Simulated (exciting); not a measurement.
# Electron–core-hole interaction in the O K spectrum of ScCuO2

Wanted: the near-edge spectrum and the bound core excitons at the O K edge of ScCuO2.

Method: X-ray absorption, core-level Bethe-Salpeter equation, exchange and statically screened direct term, Tamm-Dancoff, all-electron LAPW+lo LDA, in exciting sodium.

## (1) Starting point

It takes space group P6_3/mmc (No. 194, hexagonal). The conventional cell has a = 3.215 Å, b = 3.215 Å, c = 11.386 Å, α = 90.00°, β = 90.00°, γ = 120.00°. Nearest to Cu lie 2 O at 1.83 Å. Nearest to Sc lie 6 O at 2.12 Å. Nearest to O lie 1 Cu at 1.83 Å and 3 Sc at 2.12 Å. Farther neighbours and most contacts between anions are not listed.

Structure file:

```cif
data_structure
_symmetry_space_group_name_H-M 'P6_3/mmc'
_symmetry_Int_Tables_number 194
_cell_length_a 3.2146
_cell_length_b 3.2146
_cell_length_c 11.3857
_cell_angle_alpha 90.000
_cell_angle_beta 90.000
_cell_angle_gamma 120.000
_cell_volume 101.89
loop_
_atom_site_label
_atom_site_type_symbol
_atom_site_symmetry_multiplicity
_atom_site_Wyckoff_symbol
_atom_site_fract_x
_atom_site_fract_y
_atom_site_fract_z
_atom_site_occupancy
Cu1 Cu 2 c 0.66667 0.33333 0.75000 1
Sc1 Sc 2 a 0.00000 0.00000 0.00000 1
O1 O 4 f 0.66667 0.33333 0.91072 1
```

Differences between curves are given as r.m.s. difference over r.m.s. height.

## (2) The self-consistent potential

The species files are the program's own, with muffin-tin radii set in the input.

Input file input.xml:

```
<input>
  <title>ScCuO2</title>
  <structure speciespath="." autormt="false" epslat="1.0e-5">
    <crystal>
      <basevect>6.0747135991 0.0000000000 0.0000000000</basevect>
      <basevect>-3.0373567996 5.2608562975 0.0000000000</basevect>
      <basevect>0.0000000000 0.0000000000 21.5158547332</basevect>
    </crystal>
    <species speciesfile="Cu.xml" rmt="1.945">
      <atom coord="0.6666666667 0.3333333333 0.7500000000"/>
      <atom coord="0.3333333333 0.6666666667 0.2500000000"/>
    </species>
    <species speciesfile="Sc.xml" rmt="2.044">
      <atom coord="0.0000000000 0.0000000000 0.0000000000"/>
      <atom coord="0.0000000000 0.0000000000 0.5000000000"/>
    </species>
    <species speciesfile="O.xml" rmt="1.410">
      <atom coord="0.6666666667 0.3333333333 0.9107200000"/>
      <atom coord="0.3333333333 0.6666666667 0.4107200000"/>
      <atom coord="0.6666666667 0.3333333333 0.5892800000"/>
      <atom coord="0.3333333333 0.6666666667 0.0892800000"/>
    </species>
  </structure>
  <groundstate do="fromscratch" xctype="LDA_PW" ngridk="6 6 1" rgkmax="6.5" gmaxvr="14" nempty="8" swidth="0.001" maxscl="100" epsengy="1e-5"/>
</input>
```

Launch:

```
$ OMP_NUM_THREADS=1 mpirun -n 2 exciting
```

The program printed:

```text
EXCITING SODIUM started
********************************************************************************
* Ground-state run starting from atomic densities                              *
********************************************************************************
+ Starting initialization                                                      +
 Lattice vectors (cartesian) :
      6.0747135991      0.0000000000      0.0000000000
     -3.0373567996      5.2608562975      0.0000000000
      0.0000000000      0.0000000000     21.5158547332
 Reciprocal lattice vectors (cartesian) :
      1.0343179484      0.5971637460     -0.0000000000
      0.0000000000      1.1943274919      0.0000000000
      0.0000000000     -0.0000000000      0.2920258286
 Unit cell volume                           :     687.6078874666
 Brillouin zone volume                      :       0.3607437000
 Species :    1 (Cu)
     parameters loaded from                 :    Cu.xml
     name                                   :    copper
     nuclear charge                         :     -29.00000000
     electronic charge                      :      29.00000000
     atomic mass                            :  115837.27170000
     muffin-tin radius                      :       1.94500000
     # of radial points in muffin-tin       :     350
     atomic positions (lattice) :
       1 :   0.00000000  0.00000000  0.00000000
       2 :   0.66666667  0.33333333  0.50000000
 Species :    2 (Sc)
     parameters loaded from                 :    Sc.xml
     name                                   :    scandium
     nuclear charge                         :     -21.00000000
     electronic charge                      :      21.00000000
     atomic mass                            :   81949.61067000
     muffin-tin radius                      :       2.04400000
     # of radial points in muffin-tin       :     350
     atomic positions (lattice) :
       1 :   0.33333333  0.66666667  0.25000000
       2 :   0.33333333  0.66666667  0.75000000
 Species :    3 (O)
     parameters loaded from                 :    O.xml
     name                                   :    oxygen
     nuclear charge                         :      -8.00000000
     electronic charge                      :       8.00000000
     atomic mass                            :   29165.12203000
     muffin-tin radius                      :       1.41000000
     # of radial points in muffin-tin       :     250
     atomic positions (lattice) :
       1 :   0.00000000  0.00000000  0.16072000
       2 :   0.66666667  0.33333333  0.66072000
       3 :   0.00000000  0.00000000  0.83928000
       4 :   0.66666667  0.33333333  0.33928000
 Total number of atoms per unit cell        :       8
 Spin treatment                             :    spin-unpolarised
 Number of Bravais lattice symmetries       :      24
 Number of crystal symmetries               :      24
 k-point grid                               :       6    6    1
 Total number of k-points                   :       7
 k-point set is reduced with crystal symmetries
 R^MT_min * |G+k|_max (rgkmax)              :       6.50000000
 Species with R^MT_min                      :       3 (O)
 Maximum |G+k| for APW functions            :       4.60992908
 Maximum |G| for potential and density      :      14.00000000
 G-vector grid sizes                        :      30    30    96
 Total number of G-vectors                  :   31877
 Maximum angular momentum used for
     APW functions                          :       8
     computing H and O matrix elements      :       8
     potential and density                  :       8
     inner part of muffin-tin               :       2
 Total nuclear charge                       :    -132.00000000
 Total electronic charge                    :     132.00000000
 Total core charge                          :      52.00000000
 Total valence charge                       :      80.00000000
 Number of empty states                     :       8
 Total number of valence states             :      49
 Maximum Hamiltonian size                   :    1228
 Maximum number of plane-waves              :    1162
 Total number of local-orbitals             :      66
 Exchange-correlation type                  :       3
     Perdew-Wang, Phys. Rev. B 45, 13244 (1992)
 Smearing scheme                            :    Gaussian
 Smearing width                             :       0.00100000
 Using multisecant Broyden potential mixing
+ Ending initialization                                                        +
********************************************************************************
* Groundstate module started                                                   *
********************************************************************************
 Output level for this task is set to normal
+ Self-consistent loop started                                                 +
 Density and potential initialised from atomic data
+ SCF iteration number :    1                                                  +
 Total energy                               :     -5067.22454536
 _______________________________________________________________
 Fermi energy                               :         0.28774734
 Kinetic energy                             :      5226.13444139
 Coulomb energy                             :    -10058.36846076
 Exchange energy                            :      -224.23889998
 Correlation energy                         :       -10.75162602
 DOS at Fermi energy (states/Ha/cell)       :       333.43249108
 Electron charges :
     core                                   :        52.00000000
     core leakage                           :         0.00440147
     valence                                :        80.00000000
     interstitial                           :        14.59708832
     charge in muffin-tin spheres :
                  atom     1    Cu          :        25.57927178
                  atom     2    Cu          :        25.57927178
                  atom     3    Sc          :        18.78333414
                  atom     4    Sc          :        18.78333414
                  atom     5     O          :         7.16942496
                  atom     6     O          :         7.16942496
                  atom     7     O          :         7.16942496
                  atom     8     O          :         7.16942496
     total charge in muffin-tins            :       117.40291168
     total charge                           :       132.00000000
[... further iterations ...]
| Convergence targets achieved. Performing final SCF iteration                 +
 Total energy                               :     -5129.65789926
 _______________________________________________________________
 Fermi energy                               :         0.23086314
 Kinetic energy                             :      5195.20066571
 Coulomb energy                             :    -10087.73796885
 Exchange energy                            :      -226.32157525
 Correlation energy                         :       -10.79902086
 DOS at Fermi energy (states/Ha/cell)       :         0.00000000
 Electron charges :
     core                                   :        52.00000000
     core leakage                           :         0.00412762
     valence                                :        80.00000000
     interstitial                           :        14.30772312
     charge in muffin-tin spheres :
                  atom     1    Cu          :        27.24622955
                  atom     2    Cu          :        27.24622955
                  atom     3    Sc          :        18.51893491
                  atom     4    Sc          :        18.51893491
                  atom     5     O          :         6.54048699
                  atom     6     O          :         6.54048699
                  atom     7     O          :         6.54048699
                  atom     8     O          :         6.54048699
     total charge in muffin-tins            :       117.69227688
     total charge                           :       132.00000000
 Estimated fundamental gap                  :         0.08638048
        valence-band maximum at    4      0.5000  0.0000  0.0000
     conduction-band minimum at    4      0.5000  0.0000  0.0000
+ Self-consistent loop stopped                                                 +
 STATE.OUT is written
********************************************************************************
* Groundstate module stopped                                                   *
********************************************************************************
 Total time spent (seconds)                 :       256.72
| EXCITING SODIUM stopped                                                      =
```

It took 4.3 min on 2 MPI ranks of Arm Neoverse V1, shared host.

The mesh shows a gap of 2.35 eV. Core levels (Dirac, from the valence top):

```tsv
atom	level	energy (eV)
Cu	2s1/2	-1056.6
Cu	2p1/2	-926.3
Cu	2p3/2	-905.9
Cu	3s1/2	-110.3
Sc	1s1/2	-4377.6
Sc	2s1/2	-466.3
Sc	2p1/2	-384.4
Sc	2p3/2	-379.8
O	1s1/2	-501.5
```

## (3) A richer basis for the empty states

Each species file gets more local orbitals, built from u and its energy derivative at 0.15 Ha and u at 0.9 Ha.

input.xml is that of step 2.

Input file SPECIES.xml, added lines:

```
<lo l="L">  <!-- L = 0, 1, 2 -->
  <wf matchingOrder="0" trialEnergy="0.1500" searchE="false"/>
  <wf matchingOrder="1" trialEnergy="0.1500" searchE="false"/>
  <wf matchingOrder="0" trialEnergy="0.9000" searchE="false"/>
</lo>
```

Launch:

```
$ OMP_NUM_THREADS=1 mpirun -n 2 exciting
```

The program printed:

```text
EXCITING SODIUM started
********************************************************************************
* Ground-state run starting from atomic densities                              *
********************************************************************************
+ Starting initialization                                                      +
[... lattice and species ...]
 Spin treatment                             :    spin-unpolarised
 Number of Bravais lattice symmetries       :      24
[...]
valence-band maximum at    4      0.5000  0.0000  0.0000
     conduction-band minimum at    4      0.5000  0.0000  0.0000
+ Self-consistent loop stopped                                                 +
 STATE.OUT is written
********************************************************************************
* Groundstate module stopped                                                   *
********************************************************************************
 Total time spent (seconds)                 :       259.64
| EXCITING SODIUM stopped                                                      =
[key lines of the parts left out:]
Total energy                               :     -5129.66121770
Fermi energy                               :         0.23133789
```

It took 4.3 min on 2 MPI ranks.

Against the first ground state the total energy moves by -11 meV an atom and the gap by -0.01 eV.

(Part 1 of 3 ends here.)

[Banner, clock and machine lines of the logs are left out without a mark of their own.]

[Logs are printed without paths, hosts, clocks, repeated set-up lines and the standing remarks that a program may print on its own settings, such as how far it seeks lower states.]

[Hosts, paths, dates, database ids (printed as entryN), source tags and the programs' standing remarks are cut or masked in the printed files.]
